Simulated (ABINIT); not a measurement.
# LiF (P6_3mc): G0W0 in ABINIT against the k mesh, part 2 of 2

Wanted: the cheapest k mesh that holds the gap of LiF (P6_3mc).

ABINIT 10.8.3; LDA and many-body steps on it, plane waves. Known limits of the many-body steps: not at the basis limit; coarse k mesh.

So far. Step 5 (Empty states on the mesh, 6×6×4 mesh, 30 bands): On this mesh the gap is 7.629 eV. Step 6 (Screening, 3×3×1 mesh, 26 bands, screening to 106.1 eV): Local fields lower ε∞ by 3 %. On a Γ-centred mesh this coarse the value itself is usually too large, while a short band sum pulls it down.

## (8) Screening, 3×3×2 mesh, 26 bands, screening to 106.1 eV

This step: RPA screening on LDA, plane waves, norm-conserving pseudopotentials.

The input, run.abi:

```
acell 3*1.0 Angstrom
rprim 
  3.060939817494 -0.000000000024 0.000000000000
  -1.530469908727 2.650851641417 0.000000000000
  0.000000000000 0.000000000000 4.807324570000
ntypat 2
znucl 3 9
natom 4
typat 1 1 2 2
xred 
  0.333333333333 0.666666666667 0.381154260000
  0.666666666667 0.333333333333 0.881154260000
  0.333333333333 0.666666666667 0.993843740000
  0.666666666667 0.333333333333 0.493843740000
pp_dirpath "pseudos"
pseudos "Li.upf, F.upf"
ecut 36
ngkpt 3 3 2
nshiftk 1
shiftk 0 0 0
kptopt 1
chksymbreak 0
istwfk *1
occopt 1
irdwfk 1
optdriver 3
nband 26
ecuteps 3.9
inclvkb 2
awtr 1
symchi 1
indata_prefix "in"
outdata_prefix "out"
tmpdata_prefix "tmp"
```

On the command line:

```console
$ OMP_NUM_THREADS=1 mpirun -n 4 abinit run.abi > log
```

Numbers of over 12 decimals in the logs are rounded to 6 here.

The program printed:

```text
.Version 10.8.3 of ABINIT. v10.8.2 released Aug 2026.

 Symmetries : space group P6_3 m c (#186); Bravais hP (primitive hexag.)
[... echo of the input left out ...]
== DATASET  1 ==================================================================
-   mpi_nproc: 4, omp_nthreads: 1 (-1 if OMP is not activated)

--- !DatasetInfo
iteration_state: {dtset: 1, }
dimensions: {natom: 4, nkpt: 6, mband: 26, nsppol: 1, nspinor: 1, nspden: 1, mpw: 2730, }
cutoff_energies: {ecut:  36.0, pawecutdg:  -1.0, }
electrons: {nelect:   2.00000000E+01, charge:   0.00000000E+00, occopt:   1.00000000E+00, tsmear:   1.00000000E-02, }

 SCREENING: Calculation of the susceptibility and dielectric matrices

 Based on a program developped by R.W. Godby, V. Olevano, G. Onida, and L. Reining.
 Incorporated in ABINIT by V. Olevano, G.-M. Rignanese, and M. Torrent.
.Using double precision arithmetic ; gwpc =  8

[... cell and pseudopotentials left out ...]
--------------------------------------------------------------------------------

 ==== K-mesh for the wavefunctions ====
 Number of points in the irreducible wedge :     6
[... list of points left out ...]
 Together with 12 symmetry operations and time-reversal symmetry
 yields    18 points in the full Brillouin Zone.

 ==== Q-mesh for the screening function ====
 Number of points in the irreducible wedge :     6
[... list of points left out ...]
 Together with 12 symmetry operations and time-reversal symmetry
 yields    18 points in the full Brillouin Zone.

 setmesh: FFT mesh size selected  =    18x   18x   36
          total number of points  =        11664

 vcoul_init : cutoff-mode = AUXILIARY_FUNCTION
 q-points for optical limit:   1
     1)      0.000010    0.000020    0.000030

- screening: taking advantage of time-reversal symmetry
- Maximum band index for partially occupied states nbvw = 10
- Remaining bands to be divided among processors   nbcw = 16
- Number of bands treated by each node ~4

 Number of electrons calculated from density =   20.0000; Expected =   20.0000
 average of density, n =  0.075978
 r_s =    1.4647
 omega_plasma =   26.5889 [eV]

 calculating chi0 at frequencies [eV] :
  1    0.000000E+00    0.000000E+00
  2    0.000000E+00    2.658891E+01

--------------------------------------------------------------------------------
  q-point number  1        q = ( 0.000000, 0.000000, 0.000000) [r.l.u.]
--------------------------------------------------------------------------------
[... chi0 elements left out ...]
 For q-point:  0.000010 0.000020 0.000030
  dielectric constant =   1.8223
  dielectric constant without local fields =   1.8797

  Average fulfillment of the sum rule on Im[epsilon] for q-point    1 :     22.57  [%]
[... wings left out ...]
  q-point number  2        q = ( 0.333333, 0.000000, 0.000000) [r.l.u.]
--------------------------------------------------------------------------------
[... chi0 elements left out ...]
  Average fulfillment of the sum rule on Im[epsilon] for q-point    2 :     29.88  [%]

 [... 4 further q-points ...]
```

Run time: 2.3 s. Hardware: 4 MPI ranks of Arm Neoverse V2, shared host; peak memory 0.1 GiB; 8.8 s of CPU time.

Numbers from this step:

```
ε∞ with local fields, on this mesh, along the program's q direction : 1.822
the same without local fields                                       : 1.880
plasma frequency                                                    : 26.59 eV
plane waves in the screening matrix                                 : 99
```

## (9) 3×3×2

The self-energy is evaluated for the states that the input lists, and the levels follow from it, in one-shot runs by the linearised quasiparticle equation.

This step: G0W0 on LDA, plane waves, norm-conserving pseudopotentials.

run.abi, as its differences from that of step 8:

```diff
@@ -25,8 +25,15 @@
 irdwfk 1
-optdriver 3
+optdriver 4
 nband 26
+gwcalctyp 0
+ecutsigx 36
+symsigma 1
+nkptgw 1
+kptgw 
+  0.0000000000 0.0000000000 0.0000000000
+bdgw 
+  8 12
 ecuteps 3.9
-inclvkb 2
-awtr 1
-symchi 1
+irdscr 1
+ppmodel 1
 indata_prefix "in"
```

The program printed:

```text
.Version 10.8.3 of ABINIT. v10.8.2 released Aug 2026.

 Symmetries : space group P6_3 m c (#186); Bravais hP (primitive hexag.)
[... echo of the input left out ...]
== DATASET  1 ==================================================================
-   mpi_nproc: 4, omp_nthreads: 1 (-1 if OMP is not activated)

--- !DatasetInfo
iteration_state: {dtset: 1, }
dimensions: {natom: 4, nkpt: 6, mband: 26, nsppol: 1, nspinor: 1, nspden: 1, mpw: 2730, }
cutoff_energies: {ecut:  36.0, pawecutdg:  -1.0, }
electrons: {nelect:   2.00000000E+01, charge:   0.00000000E+00, occopt:   1.00000000E+00, tsmear:   1.00000000E-02, }

 SIGMA: Calculation of the GW corrections

 Based on a program developped by R.W. Godby, V. Olevano, G. Onida, and L. Reining.
 Incorporated in ABINIT by V. Olevano, G.-M. Rignanese, and M. Torrent.
.Using double precision arithmetic ; gwpc =  8

[... cell and pseudopotentials left out ...]
--------------------------------------------------------------------------------

 ==== K-mesh for the wavefunctions ====
 Number of points in the irreducible wedge :     6
[... list of points left out ...]
 Together with 12 symmetry operations and time-reversal symmetry
 yields    18 points in the full Brillouin Zone.

 ==== Q-mesh for screening function ====
 Number of points in the irreducible wedge :     6
[... list of points left out ...]
 Together with 12 symmetry operations and time-reversal symmetry
 yields    18 points in the full Brillouin Zone.

 vcoul_init : cutoff-mode = AUXILIARY_FUNCTION
 q-points for optical limit:   1
     1)      0.000010    0.000020    0.000030
 setmesh: FFT mesh size selected  =    27x   27x   50
          total number of points  =        36450

 Number of electrons calculated from density =   20.0000; Expected =   20.0000
[...]
number of q-points in IBZ                           6
 number of symmetry operations                      12
 number of k-points in BZ                           18
 number of q-points in BZ                           18
 number of frequencies for dSigma/dE                 9
 frequency step for dSigma/dE [eV]                0.25
 number of omega for Sigma on real axis              0
 max omega for Sigma on real axis  [eV]           0.00
 zcut for avoiding poles [eV]                     0.10

 EPSILON^-1 parameters (SCR file):
 dimension of the eps^-1 matrix on file             99
 dimension of the eps^-1 matrix used                99
 number of plane-waves for wavefunctions          2719
 number of bands                                    26
 number of q-points in IBZ                           6
 number of frequencies                               2
 number of real frequencies                          1
 number of imag frequencies                          1

 matrix elements of self-energy operator (all in [eV])

 Perturbative Calculation

--- !SelfEnergy_ee
iteration_state: {dtset: 1, }
kpoint     : [   0.000,    0.000,    0.000, ]
spin       : 1
KS_gap     :    7.629
QP_gap     :   12.450
Delta_QP_KS:    4.822
data: !SigmaeeData |
     Band     E0 <VxcDFT>   SigX SigC(E0)      Z dSigC/dE  Sig(E)    E-E0       E
        8  -2.904 -22.386 -30.091   4.771   0.824  -0.214 -24.804  -2.418  -5.322
        9  -2.904 -22.386 -30.091   4.771   0.824  -0.214 -24.804  -2.418  -5.322
       10  -2.751 -22.530 -30.170   4.775   0.823  -0.215 -24.888  -2.359  -5.110
       11   4.878  -9.847  -4.920  -2.193   0.901  -0.110  -7.385   2.463   7.341
       12   9.090 -12.247  -6.707  -2.054   0.885  -0.130  -9.161   3.085  12.175

== END DATASET(S) ==============================================================
================================================================================

 -outvars: echo values of variables after computation  --------
           etotal      0.0000000000E+00
            nband          26
             nkpt           6
          spgroup         186
 [... the other variables as echoed above ...]

 Calculation completed.
```

The job ended after 1.8 s (4 MPI ranks; peak memory 0.09 GiB).

This step gave:

| Property | Result |
| --- | --- |
| G0W0 gap on the points computed | 12.45 eV |
| starting gap on the mesh | 7.629 eV |
| k of the valence top | 0, 0, 0 |
| k of the conduction bottom | 0, 0, 0 |
| Z at the valence top | 0.823 |
| Z at the conduction bottom | 0.901 |
| least direct G0W0 gap on the computed points | 12.45 eV |

The gap on the mesh goes from 7.63 eV to 12.45 eV, a correction of +4.82 eV.

## (10) Screening, 3×3×4 mesh, 26 bands, screening to 106.1 eV

This step: RPA screening on LDA, plane waves, norm-conserving pseudopotentials.

run.abi, as its differences from that of step 9:

```diff
@@ -17,3 +17,3 @@
 ecut 36
-ngkpt 3 3 2
+ngkpt 3 3 4
 nshiftk 1
@@ -25,15 +25,8 @@
 irdwfk 1
-optdriver 4
+optdriver 3
 nband 26
-gwcalctyp 0
-ecutsigx 36
-symsigma 1
-nkptgw 1
-kptgw 
-  0.0000000000 0.0000000000 0.0000000000
-bdgw 
-  8 12
 ecuteps 3.9
-irdscr 1
-ppmodel 1
+inclvkb 2
+awtr 1
+symchi 1
 indata_prefix "in"
```

The program printed:

```text
.Version 10.8.3 of ABINIT. v10.8.2 released Aug 2026.

 Symmetries : space group P6_3 m c (#186); Bravais hP (primitive hexag.)
[... echo of the input left out ...]
== DATASET  1 ==================================================================
-   mpi_nproc: 4, omp_nthreads: 1 (-1 if OMP is not activated)

--- !DatasetInfo
iteration_state: {dtset: 1, }
dimensions: {natom: 4, nkpt: 9, mband: 26, nsppol: 1, nspinor: 1, nspden: 1, mpw: 2730, }
cutoff_energies: {ecut:  36.0, pawecutdg:  -1.0, }
[...]
--------------------------------------------------------------------------------
[... chi0 elements left out ...]
 For q-point:  0.000010 0.000020 0.000030
  dielectric constant =   1.8260
  dielectric constant without local fields =   1.8839

  Average fulfillment of the sum rule on Im[epsilon] for q-point    1 :     22.68  [%]
[... wings left out ...]
  q-point number  2        q = ( 0.333333, 0.000000, 0.000000) [r.l.u.]
--------------------------------------------------------------------------------
[... chi0 elements left out ...]
  Average fulfillment of the sum rule on Im[epsilon] for q-point    2 :     30.02  [%]

 [... 7 further q-points ...]
```

The job ended after 3.1 s (4 MPI ranks; peak memory 0.25 GiB).

Numbers from this step:

```yaml
eps_infinity_with_local_fields_on_this_mesh_along_the_program_s_q_direction: 1.826
the_same_without_local_fields: 1.884
plasma_frequency: 26.59 eV
plane_waves_in_the_screening_matrix: 99
```

## (11) 3×3×4

This step: G0W0 on LDA, plane waves, norm-conserving pseudopotentials.

run.abi, as its differences from that of step 10:

```diff
@@ -25,8 +25,15 @@
 irdwfk 1
-optdriver 3
+optdriver 4
 nband 26
+gwcalctyp 0
+ecutsigx 36
+symsigma 1
+nkptgw 1
+kptgw 
+  0.0000000000 0.0000000000 0.0000000000
+bdgw 
+  8 12
 ecuteps 3.9
-inclvkb 2
-awtr 1
-symchi 1
+irdscr 1
+ppmodel 1
 indata_prefix "in"
```

The program printed:

```text
.Version 10.8.3 of ABINIT. v10.8.2 released Aug 2026.

 Symmetries : space group P6_3 m c (#186); Bravais hP (primitive hexag.)
[... echo of the input left out ...]
== DATASET  1 ==================================================================
-   mpi_nproc: 4, omp_nthreads: 1 (-1 if OMP is not activated)

--- !DatasetInfo
iteration_state: {dtset: 1, }
dimensions: {natom: 4, nkpt: 9, mband: 26, nsppol: 1, nspinor: 1, nspden: 1, mpw: 2730, }
cutoff_energies: {ecut:  36.0, pawecutdg:  -1.0, }
[...]
10  -2.751 -22.530 -29.904   4.711   0.825  -0.212 -24.727  -2.197  -4.949
       11   4.878  -9.848  -4.968  -2.123   0.903  -0.107  -7.358   2.490   7.367
       12   9.090 -12.247  -6.709  -2.003   0.887  -0.128  -9.112   3.134  12.225

== END DATASET(S) ==============================================================
================================================================================

 -outvars: echo values of variables after computation  --------
           etotal      0.0000000000E+00
            nband          26
             nkpt           9
          spgroup         186
 [... the other variables as echoed above ...]

 Calculation completed.
```

Run time: 1.9 s. Hardware: 4 MPI ranks; peak memory 0.1 GiB.

This step gave:

```yaml
g0w0_gap_on_the_points_computed: 12.32 eV
starting_gap_on_the_mesh: 7.629 eV
k_of_the_valence_top: 0, 0, 0
k_of_the_conduction_bottom: 0, 0, 0
least_direct_g0w0_gap_on_the_computed_points: 12.32 eV
```

Against the run before, the gap moves by −0.135 eV.

## (12) Screening, 6×6×4 mesh, 26 bands, screening to 106.1 eV

This step: RPA screening on LDA, plane waves, norm-conserving pseudopotentials.

run.abi, as its differences from that of step 11:

```diff
@@ -17,3 +17,3 @@
 ecut 36
-ngkpt 3 3 4
+ngkpt 6 6 4
 nshiftk 1
@@ -25,15 +25,8 @@
 irdwfk 1
-optdriver 4
+optdriver 3
 nband 26
-gwcalctyp 0
-ecutsigx 36
-symsigma 1
-nkptgw 1
-kptgw 
-  0.0000000000 0.0000000000 0.0000000000
-bdgw 
-  8 12
 ecuteps 3.9
-irdscr 1
-ppmodel 1
+inclvkb 2
+awtr 1
+symchi 1
 indata_prefix "in"
```

The program printed:

```text
.Version 10.8.3 of ABINIT. v10.8.2 released Aug 2026.

 Symmetries : space group P6_3 m c (#186); Bravais hP (primitive hexag.)
[... echo of the input left out ...]
== DATASET  1 ==================================================================
-   mpi_nproc: 4, omp_nthreads: 1 (-1 if OMP is not activated)

--- !DatasetInfo
iteration_state: {dtset: 1, }
dimensions: {natom: 4, nkpt: 21, mband: 26, nsppol: 1, nspinor: 1, nspden: 1, mpw: 2730, }
cutoff_energies: {ecut:  36.0, pawecutdg:  -1.0, }
[...]
--------------------------------------------------------------------------------
[... chi0 elements left out ...]
 For q-point:  0.000010 0.000020 0.000030
  dielectric constant =   1.8177
  dielectric constant without local fields =   1.8754

  Average fulfillment of the sum rule on Im[epsilon] for q-point    1 :     22.68  [%]
[... wings left out ...]
  q-point number  2        q = ( 0.166667, 0.000000, 0.000000) [r.l.u.]
--------------------------------------------------------------------------------
[... chi0 elements left out ...]
  Average fulfillment of the sum rule on Im[epsilon] for q-point    2 :     38.22  [%]

 [... 19 further q-points ...]
```

Elapsed: 13 s, on 4 MPI ranks; peak memory 0.59 GiB.

This step gave:

* ε∞ with local fields, on this mesh, along the program's q direction: 1.818
* the same without local fields: 1.875
* plasma frequency: 26.59 eV
* plane waves in the screening matrix: 99

## (13) 6×6×4

This step: G0W0 on LDA, plane waves, norm-conserving pseudopotentials.

run.abi, as its differences from that of step 12:

```diff
@@ -25,8 +25,15 @@
 irdwfk 1
-optdriver 3
+optdriver 4
 nband 26
+gwcalctyp 0
+ecutsigx 36
+symsigma 1
+nkptgw 1
+kptgw 
+  0.0000000000 0.0000000000 0.0000000000
+bdgw 
+  8 12
 ecuteps 3.9
-inclvkb 2
-awtr 1
-symchi 1
+irdscr 1
+ppmodel 1
 indata_prefix "in"
```

The program printed:

```text
.Version 10.8.3 of ABINIT. v10.8.2 released Aug 2026.

 Symmetries : space group P6_3 m c (#186); Bravais hP (primitive hexag.)
[... echo of the input left out ...]
== DATASET  1 ==================================================================
-   mpi_nproc: 4, omp_nthreads: 1 (-1 if OMP is not activated)

--- !DatasetInfo
iteration_state: {dtset: 1, }
dimensions: {natom: 4, nkpt: 21, mband: 26, nsppol: 1, nspinor: 1, nspden: 1, mpw: 2730, }
cutoff_energies: {ecut:  36.0, pawecutdg:  -1.0, }
[...]
10  -2.751 -22.529 -30.504   4.858   0.821  -0.218 -25.088  -2.559  -5.310
       11   4.878  -9.849  -5.005  -2.229   0.899  -0.112  -7.497   2.352   7.230
       12   9.090 -12.248  -6.732  -2.110   0.883  -0.132  -9.240   3.008  12.098

== END DATASET(S) ==============================================================
================================================================================

 -outvars: echo values of variables after computation  --------
           etotal      0.0000000000E+00
            nband          26
             nkpt          21
          spgroup         186
 [... the other variables as echoed above ...]

 Calculation completed.
```

The job ended after 2.3 s (4 MPI ranks; peak memory 0.15 GiB; 8.7 s of CPU time).

This step gave:

| Quantity | Value |
| --- | --- |
| G0W0 gap on the points computed | 12.54 eV |
| starting gap on the mesh | 7.629 eV |
| k of the valence top | 0, 0, 0 |
| k of the conduction bottom | 0, 0, 0 |
| least direct G0W0 gap on the computed points | 12.54 eV |

Against the run before, the gap moves by +0.224 eV.

## (14) The runs together

Times are wall times on 4 MPI ranks of Arm Neoverse V2, shared host, good to a factor of about two. A run's time includes the screening step that it read.

| run | mesh | bands | screening cutoff (eV) | DFT gap (eV) | gap on the mesh (eV) | direct (eV) | ε∞ used | time |
| --- | --- | --- | --- | --- | --- | --- | --- | --- |
| 3×3×1 | 3×3×1 | 26 | 106.1 | 7.629 | 12.531 | 12.531 | 1.80 | 3.6 s |
| 3×3×2 | 3×3×2 | 26 | 106.1 | 7.629 | 12.451 | 12.451 | 1.82 | 4.1 s |
| 3×3×4 | 3×3×4 | 26 | 106.1 | 7.629 | 12.316 | 12.316 | 1.83 | 5 s |
| 6×6×4 | 6×6×4 | 26 | 106.1 | 7.629 | 12.540 | 12.540 | 1.82 | 15 s |

## (15) Summary of results

```json
{
 "3×3×1": "12.531 eV",
 "3×3×2": "12.451 eV",
 "3×3×4": "12.316 eV",
 "6×6×4": "12.540 eV",
 "known limits": "not at the basis limit; coarse k mesh"
}
```

What this shows: The setting moved: k mesh. From 3×3×1 to 6×6×4 the gap moves by +0.01 eV, for 4.2 times the time, not steadily: it passes through 12.32 eV. The last step still moves it by +0.224 eV. Bands and screening cutoff are coupled, so a series along one setting does not show full convergence. Bands and cutoff are finite, so the gap is not at the basis limit. The miss can reach some tenths of an eV and take either sign; the mesh is an error of its own. In the G0W0 runs levels were corrected at 1 k point alone, so a gap called «on the mesh» is the least over those, and an edge elsewhere would be missed. The 3×3×1 mesh is coarse for this cell, which bears on the long-range parts of exchange and screening.

[Paths, hosts, dates, memory and timing lines, banners, echoed tables and standing remarks are left out of the program output.]

[Logs are printed without paths, hosts, clocks, repeated set-up lines and the standing remarks that a program may print on its own settings, such as how far it seeks lower states.]

[Runs of the session that timed out or met a known fault of the program may be left out.]

[Hosts, paths, dates, database ids (printed as entryN), source tags and the programs' standing remarks are cut or masked in the printed files.]

[G0W0 gaps are taken among the corrected bands and points alone; a level outside them can change the order at an edge.]

[Where the unnamed code stands beside ABINIT at settings called matched, ABINIT's density can come from a denser mesh and the files from another edition; pairs whose starting gaps differed by over 0.03 eV were left out, so agreement reads better than it is.]
